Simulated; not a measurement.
# The vacancy V_O (site 1) in HfO2 (P2_1/c) at charge −1

Aim: the structure, spin and electronic states of V_O (site 1) in HfO2 (P2_1/c) with charge −1. The model is a cell of 96 host atoms with 1 O taken out.

Method: plane-wave PAW DFT, r2SCAN; relaxation and single points of a defect supercell at fixed charge in a uniform background.

### Step 1. Set-up

The cell holds 95 atoms: 32 Hf and 63 O. Its edges and angles: a = 10.229 Å, b = 10.363 Å, c = 10.593 Å, α = 90.0°, β = 99.5°, γ = 90.0°. It derives from HfO2 (space group P2_1/c). Nearest the centre at fractional (0.535, 0.583, 0.422): Hf73 at 2.04 Å, Hf2 at 2.05 Å, Hf87 at 2.14 Å, O90 at 2.53 Å, O22 at 2.57 Å, O92 at 2.79 Å, O81 at 2.79 Å, O11 at 2.83 Å. The cell carries charge −1.

The host's dielectric constants go in as inputs: principal values (4.69, 5.07, 5.10) for the electrons alone, principal values (14.94, 18.84, 20.97) with the ions, from a response run on this crystal (DFPT, PBEsol) at that run's own cell.

The cell's shortest repeat is 10.2 Å.

The total moment is held at 1 μB.

### Step 2. Relaxation, r2SCAN

Each atom starts 0.05 Å or so off its site in a random direction. Forces are taken at one point at (¼, ¼, ¼). The cell holds 1 electron more than the neutral one, with a uniform background that keeps it neutral on the whole. The electron count is odd, so at least one spin is unpaired; this run locks the moment at 1 μB.

Contents of qm1_M1.relax/input.yaml:

```yaml
crystal:
  lattice:
    - [10.2294522, 0.0, 0.00878038]
    - [0.0, 10.36262891, 0.0]
    - [-1.75043947, 0.0, 10.44767384]
  atoms:
    - { symbol: Hf, position: [0.13808868, 0.22908634, 0.35413073] }
    - { symbol: Hf, position: [0.36191132, 0.47908634, 0.39586927] }
    - { symbol: Hf, position: [0.36191132, 0.27091366, 0.14586927] }
[... 1 atom line left out ...]
    - { symbol: O, position: [0.22399851, 0.37118579, 0.48921099] }
[... 2 atom lines left out ...]
    - { symbol: O, position: [0.22399851, 0.37881421, 0.23921099] }
[... 1 atom line left out ...]
    - { symbol: O, position: [0.46502867, 0.41673775, 0.07786842] }
    - { symbol: O, position: [0.46502867, 0.33326225, 0.32786842] }
[... 3 atom lines left out ...]
    - { symbol: Hf, position: [0.36191132, 0.27091366, 0.64586927] }
[... 6 atom lines left out ...]
    - { symbol: O, position: [0.46502867, 0.41673775, 0.57786842] }
[... 2 atom lines left out ...]
    - { symbol: Hf, position: [0.13808868, 0.72908634, 0.35413073] }
    - { symbol: Hf, position: [0.36191132, 0.97908634, 0.39586927] }
    - { symbol: Hf, position: [0.36191132, 0.77091366, 0.14586927] }
    - { symbol: Hf, position: [0.13808868, 0.52091366, 0.10413073] }
    - { symbol: O, position: [0.22399851, 0.87118579, 0.48921099] }
    - { symbol: O, position: [0.27600149, 0.62118579, 0.26078901] }
    - { symbol: O, position: [0.27600149, 0.62881421, 0.01078901] }
    - { symbol: O, position: [0.22399851, 0.87881421, 0.23921099] }
[... 1 atom line left out ...]
    - { symbol: O, position: [0.46502867, 0.91673775, 0.07786842] }
    - { symbol: O, position: [0.46502867, 0.83326225, 0.32786842] }
[... 3 atom lines left out ...]
    - { symbol: Hf, position: [0.36191132, 0.77091366, 0.64586927] }
    - { symbol: Hf, position: [0.13808868, 0.52091366, 0.60413073] }
[... 1 atom line left out ...]
    - { symbol: O, position: [0.27600149, 0.62118579, 0.76078901] }
    - { symbol: O, position: [0.27600149, 0.62881421, 0.51078901] }
[... 2 atom lines left out ...]
    - { symbol: O, position: [0.46502867, 0.91673775, 0.57786842] }
[... 2 atom lines left out ...]
    - { symbol: Hf, position: [0.63808868, 0.22908634, 0.35413073] }
    - { symbol: Hf, position: [0.86191132, 0.47908634, 0.39586927] }
[... 2 atom lines left out ...]
    - { symbol: O, position: [0.72399851, 0.37118579, 0.48921099] }
[... 2 atom lines left out ...]
    - { symbol: O, position: [0.72399851, 0.37881421, 0.23921099] }
[... 6 atom lines left out ...]
    - { symbol: Hf, position: [0.86191132, 0.27091366, 0.64586927] }
    - { symbol: Hf, position: [0.63808868, 0.02091366, 0.60413073] }
[... 3 atom lines left out ...]
    - { symbol: O, position: [0.72399851, 0.37881421, 0.73921099] }
    - { symbol: O, position: [0.53497133, 0.16673775, 0.67213158] }
    - { symbol: O, position: [0.96502867, 0.41673775, 0.57786842] }
[... 2 atom lines left out ...]
    - { symbol: Hf, position: [0.63808868, 0.72908634, 0.35413073] }
[... 2 atom lines left out ...]
    - { symbol: Hf, position: [0.63808868, 0.52091366, 0.10413073] }
    - { symbol: O, position: [0.72399851, 0.87118579, 0.48921099] }
    - { symbol: O, position: [0.77600149, 0.62118579, 0.26078901] }
[... 1 atom line left out ...]
    - { symbol: O, position: [0.72399851, 0.87881421, 0.23921099] }
    - { symbol: O, position: [0.53497133, 0.66673775, 0.17213158] }
[... 2 atom lines left out ...]
    - { symbol: Hf, position: [0.63808868, 0.72908634, 0.85413073] }
[... 1 atom line left out ...]
    - { symbol: Hf, position: [0.86191132, 0.77091366, 0.64586927] }
    - { symbol: Hf, position: [0.63808868, 0.52091366, 0.60413073] }
[... 1 atom line left out ...]
    - { symbol: O, position: [0.77600149, 0.62118579, 0.76078901] }
    - { symbol: O, position: [0.77600149, 0.62881421, 0.51078901] }
    - { symbol: O, position: [0.72399851, 0.87881421, 0.73921099] }
    - { symbol: O, position: [0.53497133, 0.66673775, 0.67213158] }
[... 2 atom lines left out ...]
    - { symbol: O, position: [0.53497133, 0.58326225, 0.92213158] }
  host:
    repeats: [2, 2, 2]
    atoms:
      - { symbol: Hf, position: [0.27617736, 0.45817268, 0.70826145] }
      - { symbol: Hf, position: [0.72382264, 0.95817268, 0.79173855] }
      # ... 10 more atoms of the perfect host
total_charge: -1
basis:
  ecutwfc: 500
  xc_grid: 2
hamiltonian:
  xc: r2scan
  pseudopotentials: { kind: paw, paw: { folder: soft_1 } }
kpoints:
  mp_grid: { grid: [1, 1, 1], shift: [0.25, 0.25, 0.25] }
magnetization:
  spin_polarized: true
  initial_magnetization: 1
  spin_locking: { lock_magnetization: hard }
scf:
  occupations: { method: fixed }
  max_iter: 80
output:
  forces: true
  charged_corrections:
    epsilon: [[5.04, 0.0, 0.14], [0.0, 5.07, 0.0], [0.14, 0.0, 4.75]]
    static_epsilon: [[20.65, 0.0, 1.35], [0.0, 18.84, 0.0], [1.35, 0.0, 15.26]]
    defect_position: [0.534971, 0.583262, 0.422132]
relax:
  f_tol: 0.02
  max_steps: 80
  random_displacement: { amplitude: 0.05, seed: 2972 }
checkpoint:
  write: "../qm1_M1.relax.run"
  compress: false
  write_wavefunctions: true
  write_every: 100000
```

Run with:

```bash
$ dft run input.yaml --threads 10 --pin off --max-ram 37683MiB --backend cuda --events-out ev --progress --plain --runs-dir out
```

Numbers of over 12 decimals in the logs are rounded to 6 here.

The log of the run:

```text
[... repeated set-up lines and file paths are left out, and long positions are rounded to six places ...]
Warning: This run holds its total moment fixed (magnetization.spin_locking.lock_magnetization: hard) and mixes its density by anderson or broyden (scf.mixing.algorithm, typed or taken by auto). [...]
Engine: dft, x86_64-unknown-linux-gnu
Pseudopotentials: kind: paw
Pseudopotential: Hf, paw, valence charge 26, recommended cutoff 500 eV (meta_gga), soft_1/Hf.paw
Pseudopotential: O, paw, valence charge 6, recommended cutoff 500 eV (meta_gga), soft_1/O.paw
Functional definition: r2SCAN
  parameter k0 = 0.174
  parameter k1 = 0.065
  parameter a1 = 4.9479
  exchange = r2scan_x(k0 = k0, k1 = k1, a1 = a1)
  correlation = r2scan_c
device memory: the entry about to start is reckoned to put 11.5 GiB on a device that reports 78.6 GiB free
GPU FFT provider: cuFFT
GPU libraries: cuBLAS 13.8.2, cuFFT 12.4.0, cuSOLVER 12.3.4
Crystal: 95 atoms, lattice volume = 1107.655 Å³
Basis set: ecut = 500 eV, 28081 PW (Γ), exchange–correlation on 150×160×160 points (8 copies of the dense FFT grid, shifted against one another)
Bands: 728, of which v1, the nominal top of the filled ones, is band 606 counted from 1 (605 counted from 0)
Symmetry: 1 space group operations
k-points: 1
Non-local potential: Hf, projectors of the file, l = 0: 3, l = 1: 2, l = 2: 2, l = 3: 3
Non-local potential: O, projectors of the file, l = 0: 2, l = 1: 2, l = 2: 1
PAW form: soft (Blöchl's): semilocal exchange-correlation on the pseudo side does not see the compensation charge
PAW frozen core: Hf, regenerated for the run's functional (the file was generated under x = pbe(κ = 0.804, μ = 0.219515), c = pbe(β = 0.066725))
PAW frozen core: O, regenerated for the run's functional (the file was generated under x = pbe(κ = 0.804, μ = 0.219515), c = pbe(β = 0.066725))
PAW one-centre angular grid: Hf, 974 points (default); XC on 224 Gauss nodes
PAW one-centre angular grid: O, 302 points (default); XC on 160 Gauss nodes
Initial density: superposition of atomic densities (chi_scale 0.1, normalization cell, long waves kept (reshape's long-wave potential 0.35 eV rms))
Starting moments: Σ|m| = 1 μB on 95 of 95 sites
Initial wavefunctions: pseudopotential atomic-orbital guess
GPU buffer pool allocated for 480000 grid points (all kernels)
GPU transforms: local potential: pruned to the plane-wave sphere, on 75×75×80; band sums: pruned to the plane-wave sphere, on 75×80×80
Functional: x = r2scan, c = r2scan; τ floored in thin density (d = 2e-4 eV/Å³)
SCF iter   1: F=—  HF=-539485.542105 eV  |F-HF|=—  |Δ(HF+E_count)|=         —  Δρ=4.33e-2 (↑4.32e-2 ↓4.33e-2)  dr2=7.30e1  dr2_τ=1.27e0  dr2_m=1.02e-1  M=1.000 μB ∫|m|=1.072 μB  β_m=1.20  ethr=3.10e-3  ⟨swp⟩=4.0  Hψ=3915  notcnv=0  defer=236
preconditioner: auto → Resta (q_TF=auto, 2.769 Å⁻¹)  ε∞=4.6  [insulator: Δε(μ)=0.314 eV  Ē_g=19.947 eV  n_scr=410 (ndim 8)  ℏωp=37.8 eV  f_vac=0.010  ε∞_Penn≈4.6]
spin=Collinear: Resta preconditioning applied to the charge; magnetization (m = ρ↑ − ρ↓) channel mixes plain (no charge-response kernel on spin).
SCF iter   2: F=—  HF=-539479.359846 eV  |F-HF|=—  |Δ(HF+E_count)|=    6.18e0  Δρ=2.98e-2 (↑2.95e-2 ↓2.98e-2)  dr2=3.48e1  dr2_τ=4.31e-1  dr2_m=4.11e-3  M=1.000 μB ∫|m|=1.260 μB  β_m=1.20  ethr=3.10e-3  ⟨swp⟩=2.0  Hψ=2643  notcnv=0  defer=237  κ⁻¹=1.0e0(r=1)
SCF iter   3: F=—  HF=-539477.184784 eV  |F-HF|=—  |Δ(HF+E_count)|=    2.18e0  Δρ=1.35e-2 (↑1.35e-2 ↓1.31e-2)  dr2=7.45e0  dr2_τ=1.44e-1  dr2_m=2.04e-2  M=1.000 μB ∫|m|=1.270 μB  β_m=1.20  ethr=2.88e-3  ⟨swp⟩=2.0  Hψ=2588  notcnv=0  defer=238  κ⁻¹=1.2e-1(r=2)
SCF iter   4: F=—  HF=-539476.918241 eV  |F-HF|=—  |Δ(HF+E_count)|=   2.67e-1  Δρ=6.40e-3 (↑6.40e-3 ↓5.24e-3)  dr2=2.31e0  dr2_τ=1.64e-2  dr2_m=2.02e-2  M=1.000 μB ∫|m|=1.257 μB  β_m=1.20  ethr=6.15e-4  ⟨swp⟩=2.5  Hψ=2816  notcnv=0  defer=241  κ⁻¹=1.7e-2(r=3)
SCF iter   5: F=—  HF=-539476.972598 eV  |F-HF|=—  |Δ(HF+E_count)|=   5.44e-2  Δρ=4.75e-3 (↑4.75e-3 ↓4.55e-3)  dr2=1.42e0  dr2_τ=9.27e-3  dr2_m=1.17e-3  M=1.000 μB ∫|m|=1.187 μB  β_m=1.20  ethr=1.91e-4  ⟨swp⟩=3.0  Hψ=1716  notcnv=0  defer=241  κ⁻¹=4.9e-3(r=4)
SCF iter   6: F=—  HF=-539477.129322 eV  |F-HF|=—  |Δ(HF+E_count)|=   1.57e-1  Δρ=3.68e-3 (↑3.68e-3 ↓2.11e-3)  dr2=7.59e-1  dr2_τ=1.12e-2  dr2_m=3.26e-2  M=1.000 μB ∫|m|=1.156 μB  β_m=1.20  ethr=1.17e-4  ⟨swp⟩=4.0  Hψ=2647  notcnv=0  defer=241  κ⁻¹=6.9e-4(r=5)
SCF iter   7: F=—  HF=-539477.114139 eV  |F-HF|=—  |Δ(HF+E_count)|=   1.52e-2  Δρ=2.59e-3 (↑2.59e-3 ↓1.87e-3)  dr2=3.61e-1  dr2_τ=4.10e-3  dr2_m=9.25e-3  M=1.000 μB ∫|m|=1.112 μB  β_m=1.20  ethr=6.27e-5  ⟨swp⟩=3.5  Hψ=2599  notcnv=0  defer=240  κ⁻¹=3.6e-4(r=6)
SCF iter   8: F=—  HF=-539477.107838 eV  |F-HF|=—  |Δ(HF+E_count)|=   6.30e-3  Δρ=1.04e-3 (↑9.64e-4 ↓1.04e-3)  dr2=3.60e-2  dr2_τ=5.07e-4  dr2_m=5.87e-4  M=1.000 μB ∫|m|=1.131 μB  β_m=1.20  ethr=2.98e-5  ⟨swp⟩=3.5  Hψ=2491  notcnv=0  defer=241  κ⁻¹=1.7e-4(r=7)
SCF iter   9: F=—  HF=-539477.100856 eV  |F-HF|=—  |Δ(HF+E_count)|=   6.98e-3  Δρ=4.54e-4 (↑4.54e-4 ↓3.77e-4)  dr2=9.23e-3  dr2_τ=1.05e-4  dr2_m=2.02e-4  M=1.000 μB ∫|m|=1.137 μB  β_m=1.20  ethr=2.98e-6  ⟨swp⟩=2.5  Hψ=2578  notcnv=0  defer=241  κ⁻¹=8.7e-5(r=8)
SCF iter  10: F=—  HF=-539477.106062 eV  |F-HF|=—  |Δ(HF+E_count)|=   5.21e-3  Δρ=2.46e-4 (↑2.46e-4 ↓2.37e-4)  dr2=2.58e-3  dr2_τ=5.10e-5  dr2_m=1.98e-5  M=1.000 μB ∫|m|=1.132 μB  β_m=1.20  ethr=7.62e-7  ⟨swp⟩=2.5  Hψ=2503  notcnv=0  defer=241  κ⁻¹=5.1e-5(r=8)
SCF iter  11: F=—  HF=-539477.108733 eV  |F-HF|=—  |Δ(HF+E_count)|=   2.67e-3  Δρ=1.58e-4 (↑1.53e-4 ↓1.58e-4)  dr2=6.24e-4  dr2_τ=1.73e-5  dr2_m=3.66e-6  M=1.000 μB ∫|m|=1.132 μB  β_m=1.20  ethr=2.13e-7  ⟨swp⟩=3.0  Hψ=2438  notcnv=0  defer=241  κ⁻¹=2.2e-5(r=8)
SCF iter  12: F=—  HF=-539477.109127 eV  |F-HF|=—  |Δ(HF+E_count)|=   3.94e-4  Δρ=1.09e-4 (↑1.09e-4 ↓1.08e-4)  dr2=3.49e-4  dr2_τ=5.95e-6  dr2_m=1.93e-6  M=1.000 μB ∫|m|=1.132 μB  β_m=1.20  ethr=5.15e-8  ⟨swp⟩=2.5  Hψ=2422  notcnv=0  defer=241  κ⁻¹=1.4e-5(r=8)
SCF iter  13: F=—  HF=-539477.109282 eV  |F-HF|=—  |Δ(HF+E_count)|=   1.56e-4  Δρ=3.69e-5 (↑3.67e-5 ↓3.69e-5)  dr2=4.17e-5  dr2_τ=6.77e-7  dr2_m=8.18e-7  M=1.000 μB ∫|m|=1.131 μB  β_m=1.20  ethr=2.88e-8  ⟨swp⟩=3.0  Hψ=2439  notcnv=0  defer=241  κ⁻¹=2.7e-6(r=8)
SCF iter  14: F=—  HF=-539477.109276 eV  |F-HF|=—  |Δ(HF+E_count)|=   6.16e-6  Δρ=1.55e-5 (↑1.55e-5 ↓1.51e-5)  dr2=1.06e-5  dr2_τ=1.40e-7  dr2_m=2.43e-7  M=1.000 μB ∫|m|=1.131 μB  β_m=1.20  ethr=3.44e-9  ⟨swp⟩=3.0  Hψ=2394  notcnv=0  defer=241  κ⁻¹=1.5e-5(r=8)
[...]
SCF iter   5: F=—  HF=-539479.223009 eV  |F-HF|=—  |Δ(HF+E_count)|=   1.31e-2  Δρ=6.86e-5 (↑6.69e-5 ↓6.86e-5)  dr2=1.04e-4  dr2_τ=1.52e-6  dr2_m=3.22e-7  M=1.000 μB ∫|m|=1.163 μB  β_m=1.20  ethr=2.82e-8  ⟨swp⟩=3.0  Hψ=2379  notcnv=0  defer=236  κ⁻¹=4.5e-4(r=4)
SCF iter   6: F=—  HF=-539479.230080 eV  |F-HF|=—  |Δ(HF+E_count)|=   7.07e-3  Δρ=1.85e-5 (↑1.80e-5 ↓1.85e-5)  dr2=1.41e-5  dr2_τ=1.62e-7  dr2_m=2.06e-7  M=1.000 μB ∫|m|=1.164 μB  β_m=1.20  ethr=8.61e-9  ⟨swp⟩=2.5  Hψ=2376  notcnv=0  defer=236  κ⁻¹=1.2e-4(r=5)
SCF iter   7: F=—  HF=-539479.230080 eV  |F-HF|=—  |Δ(HF+E_count)|=   3.80e-7  Δρ=1.23e-5 (↑1.23e-5 ↓1.22e-5)  dr2=3.18e-6  dr2_τ=4.72e-8  dr2_m=2.28e-8  M=1.000 μB ∫|m|=1.164 μB  β_m=1.20  ethr=1.17e-9  ⟨swp⟩=3.0  Hψ=2378  notcnv=0  defer=236  κ⁻¹=2.2e-5(r=6)
SCF iter   8: F=—  HF=-539479.230082 eV  |F-HF|=—  |Δ(HF+E_count)|=   1.78e-6  Δρ=9.38e-6 (↑9.38e-6 ↓9.28e-6)  dr2=1.42e-6  dr2_τ=2.31e-8  dr2_m=4.03e-9  M=1.000 μB ∫|m|=1.164 μB  β_m=1.20  ethr=2.63e-10  ⟨swp⟩=3.0  Hψ=2404  notcnv=0  defer=236  κ⁻¹=4.5e-6(r=7)
SCF iter   9: F=—  HF=-539479.230083 eV  |F-HF|=—  |Δ(HF+E_count)|=   9.59e-7  Δρ=2.20e-6 (↑2.20e-6 ↓2.13e-6)  dr2=1.28e-7  dr2_τ=1.76e-9  dr2_m=3.30e-9  M=1.000 μB ∫|m|=1.164 μB  β_m=1.20  ethr=1.17e-10  ⟨swp⟩=3.0  Hψ=2434  notcnv=0  defer=236  κ⁻¹=8.4e-7(r=8)
SCF iter  10: F=-539479.230083 eV  HF=-539479.230083 eV  |F-HF|=3.53e-8  |Δ(HF+E_count)|=   3.38e-9  Δρ=1.01e-6 (↑1.01e-6 ↓9.59e-7)  dr2=4.17e-8  dr2_τ=5.73e-10  dr2_m=2.81e-10  M=1.000 μB ∫|m|=1.164 μB  ethr=8.26e-12  ⟨swp⟩=4.0  Hψ=5041  notcnv=0
SCF 7 converged in 10 iterations: F = -539479.230083 eV  dr2 = 4.17e-8
relax step   7: F+E_penalty+E_count = -539479.23008317 eV  Δ(F+E_penalty+E_count) = -8.163e-3 eV  max|allowed force component| = 1.724e-2 eV/Å  Δτ_max = 0.0104 Å  (10 SCF iters, accepted)
NSCF: frozen V_eff on 1 k-points
the band table was solved once a step of the walk had ended and its energy, with any forces and stress, was formed, with the checks that follow a solve (6066 applications of the Hamiltonian). They found nothing against the state; [...]
iter 1 solved again at ethr=3.44e-12 eV; its pass at ethr=3.10e-3 eV (dr2=4.17e-8 eV) is discarded
SCF iter   1: F=—  HF=-539479.230083 eV  |F-HF|=—  |Δ(HF+E_count)|=         —  Δρ=1.01e-6 (↑1.01e-6 ↓9.59e-7)  dr2=4.17e-8  dr2_τ=5.73e-10  dr2_m=2.81e-10  M=1.000 μB ∫|m|=1.164 μB  β_m=1.20  ethr=3.44e-12  ⟨swp⟩=2.0  Hψ=5255  notcnv=0
SCF iter   2: F=-539479.230083 eV  HF=-539479.230083 eV  |F-HF|=2.34e-8  |Δ(HF+E_count)|=   2.42e-8  Δρ=8.20e-7 (↑8.20e-7 ↓8.02e-7)  dr2=2.81e-8  dr2_τ=3.25e-10  dr2_m=4.41e-11  M=1.000 μB ∫|m|=1.164 μB  ethr=3.44e-12  ⟨swp⟩=4.0  Hψ=3888  notcnv=0
SCF 8 converged in 2 iterations: F = -539479.230083 eV  dr2 = 2.81e-8
NSCF: frozen V_eff on 1 k-points
the band table was solved once a step of the walk had ended and its energy, with any forces and stress, was formed, with the checks that follow a solve (4623 applications of the Hamiltonian). They found nothing against the state; [...]
SCF converged after 2 iterations
Stability not checked: this state was not tested for a lower state beside it, because the mixer in use, unlike msr1, does not test its closes by its own steps (another_mixer; see scf.mixing.algorithm and scf.lower_state_search)
Magnetization: 1.0000 μB (606.0000 up, 605.0000 down)
Absolute magnetization: 1.1769 μB (∫|ρ↑−ρ↓|, with the PAW one-centre terms)
Spin contamination: 0.0154 ħ² per cell (⟨S²⟩ above its minimum at these occupations)
Per-site moments (μB) at R_I (Å): [(0.0005559, 0.843742), (0.00237604, 0.840627), (0.00147156, 0.839201), [... 92 left out ...]
Free energy (F): -539479.230083 eV
Harris-Foulkes:  -539479.230083 eV  (|F-HF|=2.34e-8)
Internal energy: -539479.230083 eV  (E = F + TS)
E sigma→0 (E₀):  -539479.230083 eV
Fermi energy:    16.667211 (↑ 16.667211, ↓ 15.396160) eV
--- Per-component energies (eV) ---
  E_band       = -2337.872272
  E_kinetic    = 23710.851409
  E_local      = -237016.792084  (includes V_loc(G=0)·N_el)
  E_nonlocal   = 5219.685678
  E_hartree    = 112688.708633
  E_xc         = -12568.662777
  E_vxc        = -15455.946509  (∫ρ·V_xc dr)
  E_paw        = -257540.440967  (= ΣΔE_a)
  E_vpaw       = -5027.773669  (= ΣTr[D̂ρ^β])
  E_aug_tail   = 0.019904  (compensation charges beyond the density's cutoff)
  E_vtau       = 854.667839  (kinetic-family band-sum trace: ∫τ·v_τ [+ j·A + Jᵃ·Aᵃ] dr)
  E_ewald      = -173980.877322
  E_core_change = 8.277441  (= ΣΔE_core)
  E_smearing   = -0.000000  (= −TS)
  E_closure    = -0.000000  (closes the sum)
  E_deformation_potential = -22.100536  (in the stress; not in F)
  Σ components = -539479.230083   (vs F -539479.230083, Δ=0.00e0)
--- Forces (eV/Å), atoms counted from 1 ---
  atom   1  Hf    -0.00341785     0.00061645     0.00072894
  atom   2  Hf    -0.00699411    -0.01491863    -0.00838014
  [... 8 atoms left out ...]
  atom  11  O      0.00362807     0.01140682    -0.00313312
  [... 10 atoms left out ...]
  atom  22  O      0.00331019    -0.00324748    -0.00089587
  [... 7 atoms left out ...]
  atom  30  O      0.00428655     0.00464436     0.00002485
  [... 4 atoms left out ...]
  atom  35  O      0.00108628    -0.00755654     0.00742790
  [... 37 atoms left out ...]
  atom  73  Hf     0.00441020    -0.00217797    -0.00787746
  [... 7 atoms left out ...]
  atom  81  O     -0.01481919    -0.00184436     0.01200206
  [... 5 atoms left out ...]
  atom  87  Hf    -0.01089053    -0.00615037     0.01154867
  [... 2 atoms left out ...]
  atom  90  O      0.00294929     0.00040404     0.00546224
  [... 1 atom left out ...]
  atom  92  O      0.01288770    -0.00083109    -0.01355191
  [... 3 atoms left out ...]
  max |Σ_I F_I| component: 6.75e-4 eV/Å
--- Charged-cell corrections in eV (Makov–Payne, q = -1.000 e, ε = [[20.650, 0.000, 1.350], [0.000, 18.840, 0.000], [1.350, 0.000, 15.260]]) ---
  F (periodic)     = -539479.230083  (uncorrected; the corrections below are reported, never added to it)
  E_corr1          = +0.108513  (monopole, q²α_M/2ε̄L, of the cell on which ε is isotropic)
  F Makov-Payne    = -539479.121570  (F + E_corr1; no measured alignment; for a localised charge, not one spread in a band: unchecked)
  no potential alignment in this run, which stands beside a crystal: run the host's input off dft write-host-input, and read the two finished runs by dft place-levels (neither reads a slab, a wire or a sheet, whose cell leaves a vacuum)
--- Band table (eV) ---
  k-point 0 ↑: bands = ["-49.5414", "-49.4968", "-49.4889", "-49.4882", [... 720 left out ...] "21.7629", "21.7863", "21.8211", "21.9078"]
  k-point 0 ↓: bands = ["-49.5416", "-49.4967", "-49.4881", "-49.4875", [... 720 left out ...] "21.7733", "21.8045", "21.8291", "21.9181"]
--- Relaxed structure (7 steps of the walk, 5 accepted, 0 SCFs on fresh bases) ---
  F+E_penalty+E_count = -539479.23008317 eV   max|allowed force component| = 1.724e-2 eV/Å
  atoms:
    - { symbol: Hf, position: [0.137096, 0.230313, 0.353945] }
    - { symbol: Hf, position: [0.366421, 0.481966, 0.396319] }
    [... 8 atoms left out ...]
    - { symbol: O, position: [0.465284, 0.333409, 0.328216] }
    [... 10 atoms left out ...]
    - { symbol: O, position: [0.466136, 0.419271, 0.574764] }
    [... 7 atoms left out ...]
    - { symbol: O, position: [0.277272, 0.621111, 0.261490] }
    [... 4 atoms left out ...]
    - { symbol: O, position: [0.461710, 0.829096, 0.330171] }
    [... 37 atoms left out ...]
    - { symbol: Hf, position: [0.632955, 0.716550, 0.358177] }
    [... 7 atoms left out ...]
    - { symbol: O, position: [0.533103, 0.665836, 0.174621] }
    [... 5 atoms left out ...]
    - { symbol: Hf, position: [0.636853, 0.522748, 0.601989] }
    [... 2 atoms left out ...]
    - { symbol: O, position: [0.775801, 0.627297, 0.512690] }
    [... 1 atom left out ...]
    - { symbol: O, position: [0.533237, 0.663408, 0.676845] }
    [... 3 atoms left out ...]
```

It took 22 s on 1 × NVIDIA H100 80GB HBM3 with 10 threads of AMD EPYC 7R13 (Zen 3), shared host; peak memory 4.3 GiB; 48 s of CPU time.

[end of part 1 of 2]

[Logs are printed without paths, hosts, clocks, repeated set-up lines and the standing remarks that a program may print on its own settings, such as how far it seeks lower states.]

[Hosts, paths, dates, database ids (printed as entryN), source tags and the programs' standing remarks are cut or masked in the printed files.]

[A defect's name tells the site on which it was built; relaxed atoms can leave that site.]

[For some hosts the program warned that the k-mesh of the response run may be too coarse for force constants and the static dielectric constant; such warnings are not shown here.]
